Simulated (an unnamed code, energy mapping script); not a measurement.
**CrSBr: energy mapping under PBE+U with a computed U**

Wanted: the magnetic order of CrSBr, its couplings and an estimate of its ordering temperature, by PBE+U with a computed U.

Main program and level: unnamed code; PBE with U on Cr d by linear response, ortho-atomic projectors; plane waves, U on orthogonalised atomic orbitals unless named otherwise, collinear spin, no spin–orbit coupling.

### 1. Set-up

It takes space group Pmmn (No. 59, orthorhombic). Conventional cell: a = 3.540 Å, b = 4.755 Å, c = 8.394 Å, α = 90.00°, β = 90.00°, γ = 90.00°. Nearest to Cr lie 4 S at 2.39 to 2.42 Å and 2 Br at 2.51 Å. Nearest to S lie 4 Cr at 2.39 to 2.42 Å. Nearest to Br lie 2 Cr at 2.51 Å. Farther neighbours and most contacts between anions are not listed.

The cell comes from a database of computed structures, and need not be the one that the compound takes in experiment.

With a computed U no number in the result is fitted to experiment, though U carries the errors of its own one-shot run.

### 2. U by linear response

A small shift of the shell's potential moves charge, once with all else frozen (χ₀) and once with the crystal screening it (χ); U is the difference of their inverses, taken as matrices. The response is summed over a mesh of wavevectors, so that a shifted site feels less of its own images.

Contents of input.yaml:

```yaml
crystal:
  lattice:
    - [0.0, 4.75547185, 0.0]
    - [7.08091228, 0.0, 0.0]
    - [-3.54045614, 0.0, -8.39404235]
  atoms:
    - { symbol: Cr, position: [0.0, 0.8106283, 0.1212566], spin: 3.0 }
    - { symbol: Cr, position: [0.0, 0.3106283, 0.1212566], spin: -3.0 }
    - { symbol: Cr, position: [0.5, 0.9393717, 0.8787434], spin: 3.0 }
    - { symbol: Cr, position: [0.5, 0.4393717, 0.8787434], spin: -3.0 }
    - { symbol: S, position: [0.5, 0.785249285, 0.07049857] }
    - { symbol: S, position: [0.5, 0.285249285, 0.07049857] }
    - { symbol: S, position: [0.0, 0.964750715, 0.92950143] }
    - { symbol: S, position: [0.0, 0.464750715, 0.92950143] }
    - { symbol: Br, position: [0.0, 0.66702107, 0.33404214] }
    - { symbol: Br, position: [0.0, 0.16702107, 0.33404214] }
    - { symbol: Br, position: [0.5, 0.08297893, 0.66595786] }
    - { symbol: Br, position: [0.5, 0.58297893, 0.66595786] }
magnetization:
  spin_polarized: true
kpoints:
  mp_grid: { grid: [4, 4, 4] }
hamiltonian:
  xc: pbe
  hubbard:
    sites: [{ species: Cr, l: d, u_eff: linear-response }]
    projectors: ortho-atomic
    lr: { qmesh: [2, 1, 1], qmesh_shift: [0.5, 0.5, 0.5] }
scf:
  occupations: { method: fermi_dirac, width: 0.05 }
output:
  eigenvalues: true
```

Launch:

```sh
$ dft run input.yaml --threads 4 --pin off --max-ram 14336MiB --backend cpu --events-out ev --progress --plain --runs-dir out
```

Numbers of over 12 decimals in the logs are rounded to 6 here.

What it wrote:

```text
Engine: dft, aarch64-unknown-linux-gnu
Pseudopotentials: kind: paw
Pseudopotential: Cr, paw, valence charge 14, recommended cutoff 420 eV (normal), Cr.paw
Pseudopotential: S, paw, valence charge 6, recommended cutoff 420 eV (normal), S.paw
Pseudopotential: Br, paw, valence charge 7, recommended cutoff 420 eV (normal), Br.paw
Functional definition: PBE
  parameter kappa = 0.804
  parameter beta = 0.066725
  exchange = pbe_x(kappa = kappa, mu = beta*pi^2/3)
  correlation = pbe_c(beta = beta)
davidson cushion auto → off  (block headroom 18 ≥ Hubbard manifold empty extent 10; pin scf.eigensolver.cushion to override)
LR-U cycle 1: input U_eff = [0.000, 0.000, 0.000, 0.000] eV
Crystal: 12 atoms, lattice volume = 282.653 Å³
Basis set: ecut = 420 eV, 5497 PW (Γ)
Bands: 72, of which v1, the nominal top of the filled ones, is band 54 counted from 1 (53 counted from 0)
Symmetry: 4 space group operations
Space group: P21/m (ITA 11), of the structure as read, at distance tolerance 6.6e-5 Å
Magnetic group: BNS 11.55 (UNI 62), of the structure as read, at distance tolerance 6.6e-5 Å
k-points: 30 of 64
Non-local potential: Cr, projectors of the file, l = 0: 3, l = 1: 2, l = 2: 3, l = 3: 1
Non-local potential: S, projectors of the file, l = 0: 2, l = 1: 2, l = 2: 2
Non-local potential: Br, projectors of the file, l = 0: 2, l = 1: 2, l = 2: 2
PAW form: soft (Blöchl's): semilocal exchange-correlation on the pseudo side does not see the compensation charge
PAW one-centre angular grid: Cr, 590 points (default); XC on 64 Gauss nodes
PAW one-centre angular grid: S, 110 points (default); XC on 64 Gauss nodes
PAW one-centre angular grid: Br, 110 points (default); XC on 64 Gauss nodes
Initial density: superposition of atomic densities (chi_scale 0.1, normalization cell, long waves kept (reshape's long-wave potential 0.92 eV rms))
Starting moments: Σ|m| = 12 μB on 4 of 12 sites
Starting magnetic order: antiferromagnet; a translation exchanges its spin sublattices: spin-degenerate at every k-point
Initial wavefunctions: pseudopotential atomic-orbital guess
Functional: x = pbe(κ = 0.804, μ = 0.219515), c = pbe(β = 0.066725)
SCF iter   1: F=—  HF=-28274.451113 eV  |F-HF|=—  |Δ(HF+E_count)|=         —  Δρ=6.62e-2 (↑6.62e-2 ↓6.62e-2)  dr2=2.08e2  dr2_m=1.48e0  M=0.000 μB ∫|m|=11.350 μB  β_m=0.30  ethr=1.00e-1  ⟨swp⟩=6.0  Hψ=6297  notcnv=0
preconditioner: auto → Kerker (q_TF=auto, 2.324 Å⁻¹)  [metal: Δε(μ)=0.014 eV  Ē_g=7.648 eV  σ=0.050 eV  W_gap=0.07  n_scr=58 (ndim 8)  ℏωp=19.3 eV  f_vac=0.092  D(μ)=16.12/eV (n_scr^D=166)]
spin=Collinear: Kerker preconditioning applied to the charge; magnetization (m = ρ↑ − ρ↓) channel mixes plain (no charge-response kernel on spin).
SCF iter   2: F=—  HF=-28267.244734 eV  |F-HF|=—  |Δ(HF+E_count)|=    7.21e0  Δρ=4.56e-2 (↑4.56e-2 ↓4.56e-2)  dr2=3.40e1  dr2_m=1.35e0  M=0.000 μB ∫|m|=11.797 μB  β_m=0.30  ethr=1.00e-1  ⟨swp⟩=2.0  Hψ=4320  notcnv=0
SCF iter   3: F=—  HF=-28264.015254 eV  |F-HF|=—  |Δ(HF+E_count)|=    3.23e0  Δρ=2.04e-2 (↑2.04e-2 ↓2.04e-2)  dr2=2.24e1  dr2_m=3.53e-1  M=0.000 μB ∫|m|=12.318 μB  β_m=1.00  ethr=3.15e-2  ⟨swp⟩=3.4  Hψ=4588  notcnv=0  defer=2
SCF iter   4: F=—  HF=-28262.638611 eV  |F-HF|=—  |Δ(HF+E_count)|=    1.38e0  Δρ=2.44e-2 (↑2.44e-2 ↓2.44e-2)  dr2=1.24e1  dr2_m=2.30e-1  M=0.000 μB ∫|m|=13.040 μB  β_m=1.00  ethr=2.07e-2  ⟨swp⟩=4.5  Hψ=5257  notcnv=0  defer=1
SCF iter   5: F=—  HF=-28262.594435 eV  |F-HF|=—  |Δ(HF+E_count)|=   4.42e-2  Δρ=2.71e-2 (↑2.71e-2 ↓2.71e-2)  dr2=8.50e0  dr2_m=2.23e-1  M=0.000 μB ∫|m|=12.412 μB  β_m=0.30  ethr=1.15e-2  ⟨swp⟩=4.4  Hψ=5293  notcnv=0  defer=2
SCF iter   6: F=—  HF=-28261.043229 eV  |F-HF|=—  |Δ(HF+E_count)|=    1.55e0  Δρ=1.23e-2 (↑1.23e-2 ↓1.23e-2)  dr2=1.97e0  dr2_m=3.41e-2  M=0.000 μB ∫|m|=12.911 μB  β_m=1.00  ethr=7.87e-3  ⟨swp⟩=5.3  Hψ=5919  notcnv=0  defer=14
[...]
SCF iter  10: F=—  HF=-28260.980759 eV  |F-HF|=—  |Δ(HF+E_count)|=   8.11e-3  Δρ=6.54e-4 (↑6.54e-4 ↓6.54e-4)  dr2=6.10e-3  dr2_m=1.38e-4  M=0.000 μB ∫|m|=12.787 μB  β_m=1.00  ethr=2.15e-5  ⟨swp⟩=3.2  Hψ=4595  notcnv=0  defer=2
[...]
spin-set hold released at iteration 12 (site moments contracting): the magnetisation degrees of freedom join the quasi-Newton model from the next iteration; the mixer history was flushed
[...]
SCF 1 converged in 23 iterations: F = -28260.991593 eV  dr2 = 2.65e-12
[...]
LR-U reference ψ shed before the perturbed-orbit SCFs — 0.36 GiB of wavefunction and exchange-operator storage released
NSCF: frozen V_eff on 30 k-points
NSCF: frozen V_eff on 80 k-points
DFPT response loops at q = (0.25, -0.5, -0.5) (fractional): preconditioner auto → Kerker (q_TF=auto, 2.324 Å⁻¹) (partly filled bands, converged f_vac=0.127); β = 1.00, the filter's whole step (`scf.mixing.beta` (0.30) is not read by the response loops under this deck's `scf.mixing.preconditioner`; to damp them name `kerker` or `kerker_dos`, under which they read `scf.mixing.beta`, and type it under 1.00, their step now; both keys bind the ground state too); Broyden in place of MSR1
LR-U cycle 1: largest |computed − input| of the U and V asked for = 3.9890 eV
LR-U result after 1 cycle(s), on the 2×1×1 q mesh at shift [0.5, 0.5, 0.5]:
  orbit [0, 2]: n₀ = 4.7755, χ₀ = -0.5088 eV⁻¹, χ = -0.1679 eV⁻¹, U = 3.989 eV, projected Ū = 3.989 eV over the magnetic orbit of site 0 (written back: yes)
  orbit [1, 3]: n₀ = 4.7755, χ₀ = -0.5088 eV⁻¹, χ = -0.1679 eV⁻¹, U = 3.989 eV, projected Ū = 3.989 eV over the magnetic orbit of site 0 (written back: yes)
  q = [0.2500, -0.5000, -0.5000], weight 1.0000: sites [0] shifted on 40 pairs of k-points with 72 bands, 10 passes, the loops' stops and last bands leave some 9.0e-5 eV⁻¹ in χ
[...]
spin=Collinear: Kerker preconditioning applied to the charge; magnetization (m = ρ↑ − ρ↓) channel mixes plain (no charge-response kernel on spin).
[...]
spin-set hold released at iteration 15 (site moments' squared step at or under half its running peak, from the soft ceiling on): the magnetisation degrees of freedom join the quasi-Newton model from the next iteration; the mixer history was flushed
[...]
SCF 2 converged in 22 iterations: F = -28251.683332 eV  dr2 = 8.72e-8
SCF converged after 22 iterations
Magnetization: 0.0000 μB (54.0000 up, 54.0000 down)
Absolute magnetization: 14.4893 μB (∫|ρ↑−ρ↓|, with the PAW one-centre terms)
Spin contamination: 6.5552 ħ² per cell (⟨S²⟩ above its minimum at these occupations)
Per-site moments (μB) at R_I (Å): [(2.907770, 0.986946), (-2.907770, 0.986946), (2.907770, 0.986946), (-2.907770, 0.986946), (-0.087909, 0.986946), (0.087909, 0.986946), (-0.087909, 0.986946), (0.087909, 0.986946), (0.00347247, 1.037335), (-0.00347247, 1.037335), (0.00347247, 1.037335), (-0.00347247, 1.037335)]
Free energy (F): -28251.683332 eV
Harris-Foulkes:  -28251.683332 eV  (|F-HF|=4.26e-9)
Internal energy: -28251.683249 eV  (E = F + TS)
E sigma→0 (E₀):  -28251.683290 eV
Entropy (-TS):   -0.000083 eV (-0.007 meV/atom)
Fermi energy:    5.356062 eV
--- Per-component energies (eV) ---
  E_band       = -1405.095810
  E_kinetic    = 2325.717213
  E_local      = -13646.728663  (includes V_loc(G=0)·N_el)
  E_nonlocal   = 721.919159
  E_hartree    = 5857.692821
  E_xc         = -2000.684259
  E_vxc        = -1470.327890  (∫ρ·V_xc dr)
  E_hubbard    = 8.597539  (on-site DFT+U / exact-exchange correction)
  E_vhub       = -19.933062  (the Hubbard potential's part of the band-sum identity)
  E_paw        = -16175.697459  (= ΣΔE_a)
  E_vpaw       = -1031.160146  (= ΣTr[D̂ρ^β])
  E_aug_tail   = 0.001503  (compensation charges beyond the density's cutoff)
  E_ewald      = -5342.501103
  E_smearing   = -0.000083  (= −TS)
  E_closure    = 0.000000  (closes the sum)
  Σ components = -28251.683332   (vs F -28251.683332, Δ=0.00e0)
--- Band table (eV; the first three rows and the last of 60) ---
  k-point 0 ↑: bands = [... 50 lower, 4.1289, 4.4273, 4.9494, 5.0095, 5.7736, 5.8313, 7.1881, 7.2727, ... 14 higher]
  k-point 1 ↑: bands = [... 50 lower, 4.2122, 4.2596, 4.9111, 4.9473, 5.7631, 5.8110, 7.2106, 7.2688, ... 14 higher]
  k-point 2 ↑: bands = [... 50 lower, 4.1236, 4.4064, 4.8611, 4.8713, 5.7517, 5.7958, 7.2472, 7.2505, ... 14 higher]
  k-point 29 ↓: bands = [... 50 lower, 4.1303, 4.1303, 4.2670, 4.2670, 6.7245, 6.7245, 7.9980, 7.9980, ... 14 higher]
Occupation matrices written to <dir>
```

Run time: 3.7 min. Hardware: 4 threads of Arm Neoverse V1, shared host; peak memory 3.4 GiB; 15 min of CPU time.

In the SCF lines HF is the Harris–Foulkes energy and dr2 the Hartree energy of the density residual, in eV; the loop may stop once dr2 is under the threshold and the program's other checks hold. Hψ counts applications of the Hamiltonian.

Bare and screened response, and U:

```csv
site,electrons,χ₀ (1/eV),χ (1/eV),U (eV)
Cr1 and 1 alike,4.775,-0.5088,-0.1679,3.99
Cr2 and 1 alike,4.775,-0.5088,-0.1679,3.99
```

For Cr1 the on-site elements alone give 1/χ₀ − 1/χ = 3.99 eV, the inverses of the full matrices 3.99 eV, and the program reports 3.99 eV. The state, moments and gap printed next belong to the closing SCF at this U.

The mean over each element's sites is typed into the runs below, where the first set of runs used U = 3.5 eV on Cr d, ortho-atomic projectors.

### 3. Seed run in the crystal's own cell

A corrected shell can settle in several orbital fillings. One parallel run, with an occupation width a fifth wider than the orders use, therefore is to supply the occupation matrices. All orders start from them.

Contents of input.yaml:

```yaml
crystal:
  lattice:
    - [3.54045614, 0.0, 0.0]
    - [0.0, 4.75547185, 0.0]
    - [0.0, 0.0, 8.39404235]
  atoms:
    - { symbol: Cr, position: [0.5, 0.0, 0.8787434], spin: 3.0 }
    - { symbol: Cr, position: [0.0, 0.5, 0.1212566], spin: 3.0 }
    - { symbol: S, position: [0.5, 0.5, 0.92950143] }
    - { symbol: S, position: [0.0, 0.0, 0.07049857] }
    - { symbol: Br, position: [0.0, 0.0, 0.66595786] }
    - { symbol: Br, position: [0.5, 0.5, 0.33404214] }
magnetization:
  spin_polarized: true
kpoints:
  mp_grid: { grid: [7, 6, 3] }
hamiltonian:
  xc: pbe
  hubbard:
    sites: [{ species: Cr, l: d, u_eff: 3.99 }]
    projectors: ortho-atomic
scf:
  occupations: { method: fermi_dirac, width: 0.06 }
output:
  eigenvalues: true
```

What it wrote:

```text
[...]
Crystal: 6 atoms, lattice volume = 141.327 Å³
Basis set: ecut = 420 eV, 2721 PW (Γ)
Bands: 36, of which v1, the nominal top of the filled ones, is band 27 counted from 1 (26 counted from 0)
Symmetry: 8 space group operations
[...]
k-points: 32 of 126
[...]
Starting moments: Σ|m| = 6 μB on 2 of 6 sites
[...]
SCF iter   1: F=—  HF=-14131.539182 eV  |F-HF|=—  |Δ(HF+E_count)|=         —  Δρ=7.40e-2 (↑7.40e-2 ↓3.55e-2)  dr2=7.78e1  dr2_m=1.02e0  M=6.031 μB ∫|m|=8.989 μB  β_m=1.00  ethr=3.10e-3  ⟨swp⟩=9.7  Hψ=11697  notcnv=0
[...]
SCF iter  22: F=-14125.981412 eV  HF=-14125.981412 eV  |F-HF|=1.77e-8  |Δ(HF+E_count)|=   7.30e-8  Δρ=1.80e-6 (↑1.80e-6 ↓1.48e-6)  dr2=2.66e-8  dr2_m=1.35e-9  M=6.000 μB ∫|m|=7.666 μB  ethr=1.85e-10  ⟨swp⟩=9.7  Hψ=7828  notcnv=0
SCF 1 converged in 22 iterations: F = -14125.981412 eV  dr2 = 2.66e-8
[...]
SCF converged after 22 iterations
Magnetization: 6.0000 μB (30.0000 up, 24.0000 down)
Absolute magnetization: 7.6618 μB (∫|ρ↑−ρ↓|, with the PAW one-centre terms)
[...]
Per-site moments (μB) at R_I (Å): [(2.977683, 0.986946), (2.977683, 0.986946), (-0.240972, 0.986946), (-0.240972, 0.986946), (-0.078074, 1.037335), (-0.078074, 1.037335)]
Free energy (F): -14125.981412 eV
[...]
Internal energy: -14125.980973 eV  (E = F + TS)
E sigma→0 (E₀):  -14125.981192 eV
Entropy (-TS):   -0.000439 eV (-0.073 meV/atom)
Fermi energy:    5.370249 eV
[...]
--- Band table (eV; the first three rows and the last of 64) ---
  k-point 0 ↑: bands = [... 23 lower, 2.8985, 3.4885, 3.7428, 4.4343, 4.5762, 4.9505, 5.1449, 5.8259, ... 5 higher]
  k-point 1 ↑: bands = [... 23 lower, 3.1910, 3.5538, 3.5858, 4.1454, 4.7859, 4.8731, 5.0507, 5.6980, ... 5 higher]
  k-point 2 ↑: bands = [... 23 lower, 2.8560, 3.4986, 3.6331, 4.2210, 4.4214, 4.6490, 4.9043, 6.2060, ... 5 higher]
  k-point 31 ↓: bands = [... 23 lower, 3.8796, 8.7218, 8.7218, 9.1577, 9.1577, 9.3627, 9.3627, 9.7023, ... 5 higher]
Occupation matrices written to <dir>
```

The job ended after 12 s (4 threads; peak memory 0.64 GiB).

Numbers from this step:

* final state: ferromagnetic
* electrons in the corrected shells: 4.663, 4.663 e
* largest moment: 2.978 μB

### 4. Order 1: parallel, cell A of 12 atoms

Each cell gets its own parallel run on the same mesh, so that most of the mesh error cancels in the differences.

Contents of input.yaml:

```yaml
crystal:
  lattice:
    - [0.0, 4.75547185, 0.0]
    - [7.08091228, 0.0, 0.0]
    - [-3.54045614, 0.0, -8.39404235]
  atoms:
    - { symbol: Cr, position: [0.0, 0.8106283, 0.1212566], spin: 3.0 }
    - { symbol: Cr, position: [0.0, 0.3106283, 0.1212566], spin: 3.0 }
    - { symbol: Cr, position: [0.5, 0.9393717, 0.8787434], spin: 3.0 }
    - { symbol: Cr, position: [0.5, 0.4393717, 0.8787434], spin: 3.0 }
    - { symbol: S, position: [0.5, 0.785249285, 0.07049857] }
    - { symbol: S, position: [0.5, 0.285249285, 0.07049857] }
    - { symbol: S, position: [0.0, 0.964750715, 0.92950143] }
    - { symbol: S, position: [0.0, 0.464750715, 0.92950143] }
    - { symbol: Br, position: [0.0, 0.66702107, 0.33404214] }
    - { symbol: Br, position: [0.0, 0.16702107, 0.33404214] }
    - { symbol: Br, position: [0.5, 0.08297893, 0.66595786] }
    - { symbol: Br, position: [0.5, 0.58297893, 0.66595786] }
magnetization:
  spin_polarized: true
kpoints:
  mp_grid: { grid: [6, 4, 4] }
hamiltonian:
  xc: pbe
  hubbard:
    sites:
      - { species: Cr, l: d, u_eff: 3.99 }
      - { site: 0, l: d, u_eff: 3.99, starting_ns: [{ spin: up, occupation_matrix: cr1_major }, { spin: down, occupation_matrix: cr1_minor }] }
      - { site: 1, l: d, u_eff: 3.99, starting_ns: [{ spin: up, occupation_matrix: cr1_major }, { spin: down, occupation_matrix: cr1_minor }] }
      - { site: 2, l: d, u_eff: 3.99, starting_ns: [{ spin: up, occupation_matrix: cr2_major }, { spin: down, occupation_matrix: cr2_minor }] }
      - { site: 3, l: d, u_eff: 3.99, starting_ns: [{ spin: up, occupation_matrix: cr2_major }, { spin: down, occupation_matrix: cr2_minor }] }
    projectors: ortho-atomic
    occupation_matrices:
      cr1_major:
        matrix:
          - [0.865, 0.0, 0.0, -0.211, 0.0]
          - [0.0, 0.546, 0.0, 0.0, 0.0]
          - [0.0, 0.0, 0.982, 0.0, 0.0]
          - [-0.211, 0.0, 0.0, 0.628, 0.0]
          - [0.0, 0.0, 0.0, 0.0, 0.988]
      cr1_minor:
        matrix:
          - [0.098, 0.0, 0.0, 0.075, 0.0]
          - [0.0, 0.246, 0.0, 0.0, 0.0]
          - [0.0, 0.0, 0.057, 0.0, 0.0]
          - [0.075, 0.0, 0.0, 0.195, 0.0]
          - [0.0, 0.0, 0.0, 0.0, 0.057]
      cr2_major:
        matrix:
          - [0.865, 0.0, 0.0, -0.211, 0.0]
          - [0.0, 0.546, 0.0, 0.0, 0.0]
          - [0.0, 0.0, 0.982, 0.0, 0.0]
          - [-0.211, 0.0, 0.0, 0.628, 0.0]
          - [0.0, 0.0, 0.0, 0.0, 0.988]
      cr2_minor:
        matrix:
          - [0.098, 0.0, 0.0, 0.075, 0.0]
          - [0.0, 0.246, 0.0, 0.0, 0.0]
          - [0.0, 0.0, 0.057, 0.0, 0.0]
          - [0.075, 0.0, 0.0, 0.195, 0.0]
          - [0.0, 0.0, 0.0, 0.0, 0.057]
scf:
  occupations: { method: fermi_dirac, width: 0.05 }
output:
  eigenvalues: true
```

What it wrote:

```text
[...]
Crystal: 12 atoms, lattice volume = 282.653 Å³
Basis set: ecut = 420 eV, 5497 PW (Γ)
Bands: 72, of which v1, the nominal top of the filled ones, is band 54 counted from 1 (53 counted from 0)
Symmetry: 16 space group operations
[...]
k-points: 28 of 96
[...]
Starting moments: Σ|m| = 12 μB on 4 of 12 sites
[...]
SCF iter   1: F=—  HF=-28262.542490 eV  |F-HF|=—  |Δ(HF+E_count)|=         —  Δρ=6.04e-2 (↑6.04e-2 ↓3.36e-2)  dr2=1.18e2  dr2_m=1.52e0  M=12.026 μB ∫|m|=17.158 μB  β_m=1.00  ethr=3.10e-3  ⟨swp⟩=10.6  Hψ=19395  notcnv=0
[...]
SCF iter  18: F=-28251.963172 eV  HF=-28251.963172 eV  |F-HF|=1.76e-8  |Δ(HF+E_count)|=   2.67e-8  Δρ=1.82e-6 (↑1.82e-6 ↓9.55e-7)  dr2=3.46e-8  dr2_m=6.51e-10  M=12.000 μB ∫|m|=15.329 μB  ethr=9.26e-11  ⟨swp⟩=14.1  Hψ=16633  notcnv=0
SCF 1 converged in 18 iterations: F = -28251.963172 eV  dr2 = 3.46e-8
[...]
SCF converged after 18 iterations
Magnetization: 12.0000 μB (60.0000 up, 48.0000 down)
Absolute magnetization: 15.3218 μB (∫|ρ↑−ρ↓|, with the PAW one-centre terms)
[...]
Per-site moments (μB) at R_I (Å): [(2.977456, 0.986946), (2.977456, 0.986946), (2.977456, 0.986946), (2.977456, 0.986946), (-0.240853, 0.986946), (-0.240853, 0.986946), (-0.240853, 0.986946), (-0.240853, 0.986946), (-0.078003, 1.037335), (-0.078003, 1.037335), (-0.078003, 1.037335), (-0.078003, 1.037335)]
Free energy (F): -28251.963172 eV
[...]
Internal energy: -28251.962893 eV  (E = F + TS)
E sigma→0 (E₀):  -28251.963032 eV
Entropy (-TS):   -0.000279 eV (-0.023 meV/atom)
Fermi energy:    5.375230 eV
[...]
--- Specified on-site occupations, and those of the state reported ---
  electrons in the specified blocks: 18.6480 specified, 18.6507 found
  site 2 (l=d) ↑: largest change of an orbital's occupation 0.0008; electrons 4.0090 specified, 4.0087 found; spectral distance 0.0008
[...]
site 3 (l=d) ↓: largest change of an orbital's occupation 0.0007; electrons 0.6530 specified, 0.6540 found; spectral distance 0.0008
[...]
--- Band table (eV; the first three rows and the last of 56) ---
  k-point 0 ↑: bands = [... 50 lower, 3.4884, 3.6028, 3.6028, 3.7427, 4.4343, 4.4367, 4.4367, 4.5760, ... 14 higher]
  k-point 1 ↑: bands = [... 50 lower, 3.5315, 3.6161, 3.6161, 3.6348, 4.2543, 4.4263, 4.4263, 4.7101, ... 14 higher]
  k-point 2 ↑: bands = [... 50 lower, 3.5382, 3.5765, 3.6297, 3.6297, 4.0121, 4.4156, 4.4156, 4.8463, ... 14 higher]
  k-point 27 ↓: bands = [... 50 lower, 8.7771, 8.7771, 8.9535, 8.9535, 8.9672, 8.9672, 9.3460, 9.3460, ... 14 higher]
Occupation matrices written to <dir>
```

Run time: 41 s. Hardware: 4 threads; peak memory 1.5 GiB; 2.6 min of CPU time.

Spin moment in the sphere by atom:

```csv
atom,spin moment in the sphere (μB)
Cr1,2.98
Cr2,2.98
Cr3,2.98
Cr4,2.98
S5,-0.24
S6,-0.24
S7,-0.24
S8,-0.24
Br9,-0.08
Br10,-0.08
Br11,-0.08
Br12,-0.08
```

The run ends ferromagnetic.

[end of part 1 of 3]

[Logs and program files are shortened in this print: banners, set-up blocks, solver, clock and traceback lines can be left out without a mark of their own.]

[Logs are printed without paths, hosts, clocks, repeated set-up lines and the standing remarks that a program may print on its own settings, such as how far it seeks lower states.]

[Hosts, paths, dates, database ids (printed as entryN), source tags and the programs' standing remarks are cut or masked in the printed files.]

[Where a cell is said to come from a database of computed structures, the database is the Materials Project.]
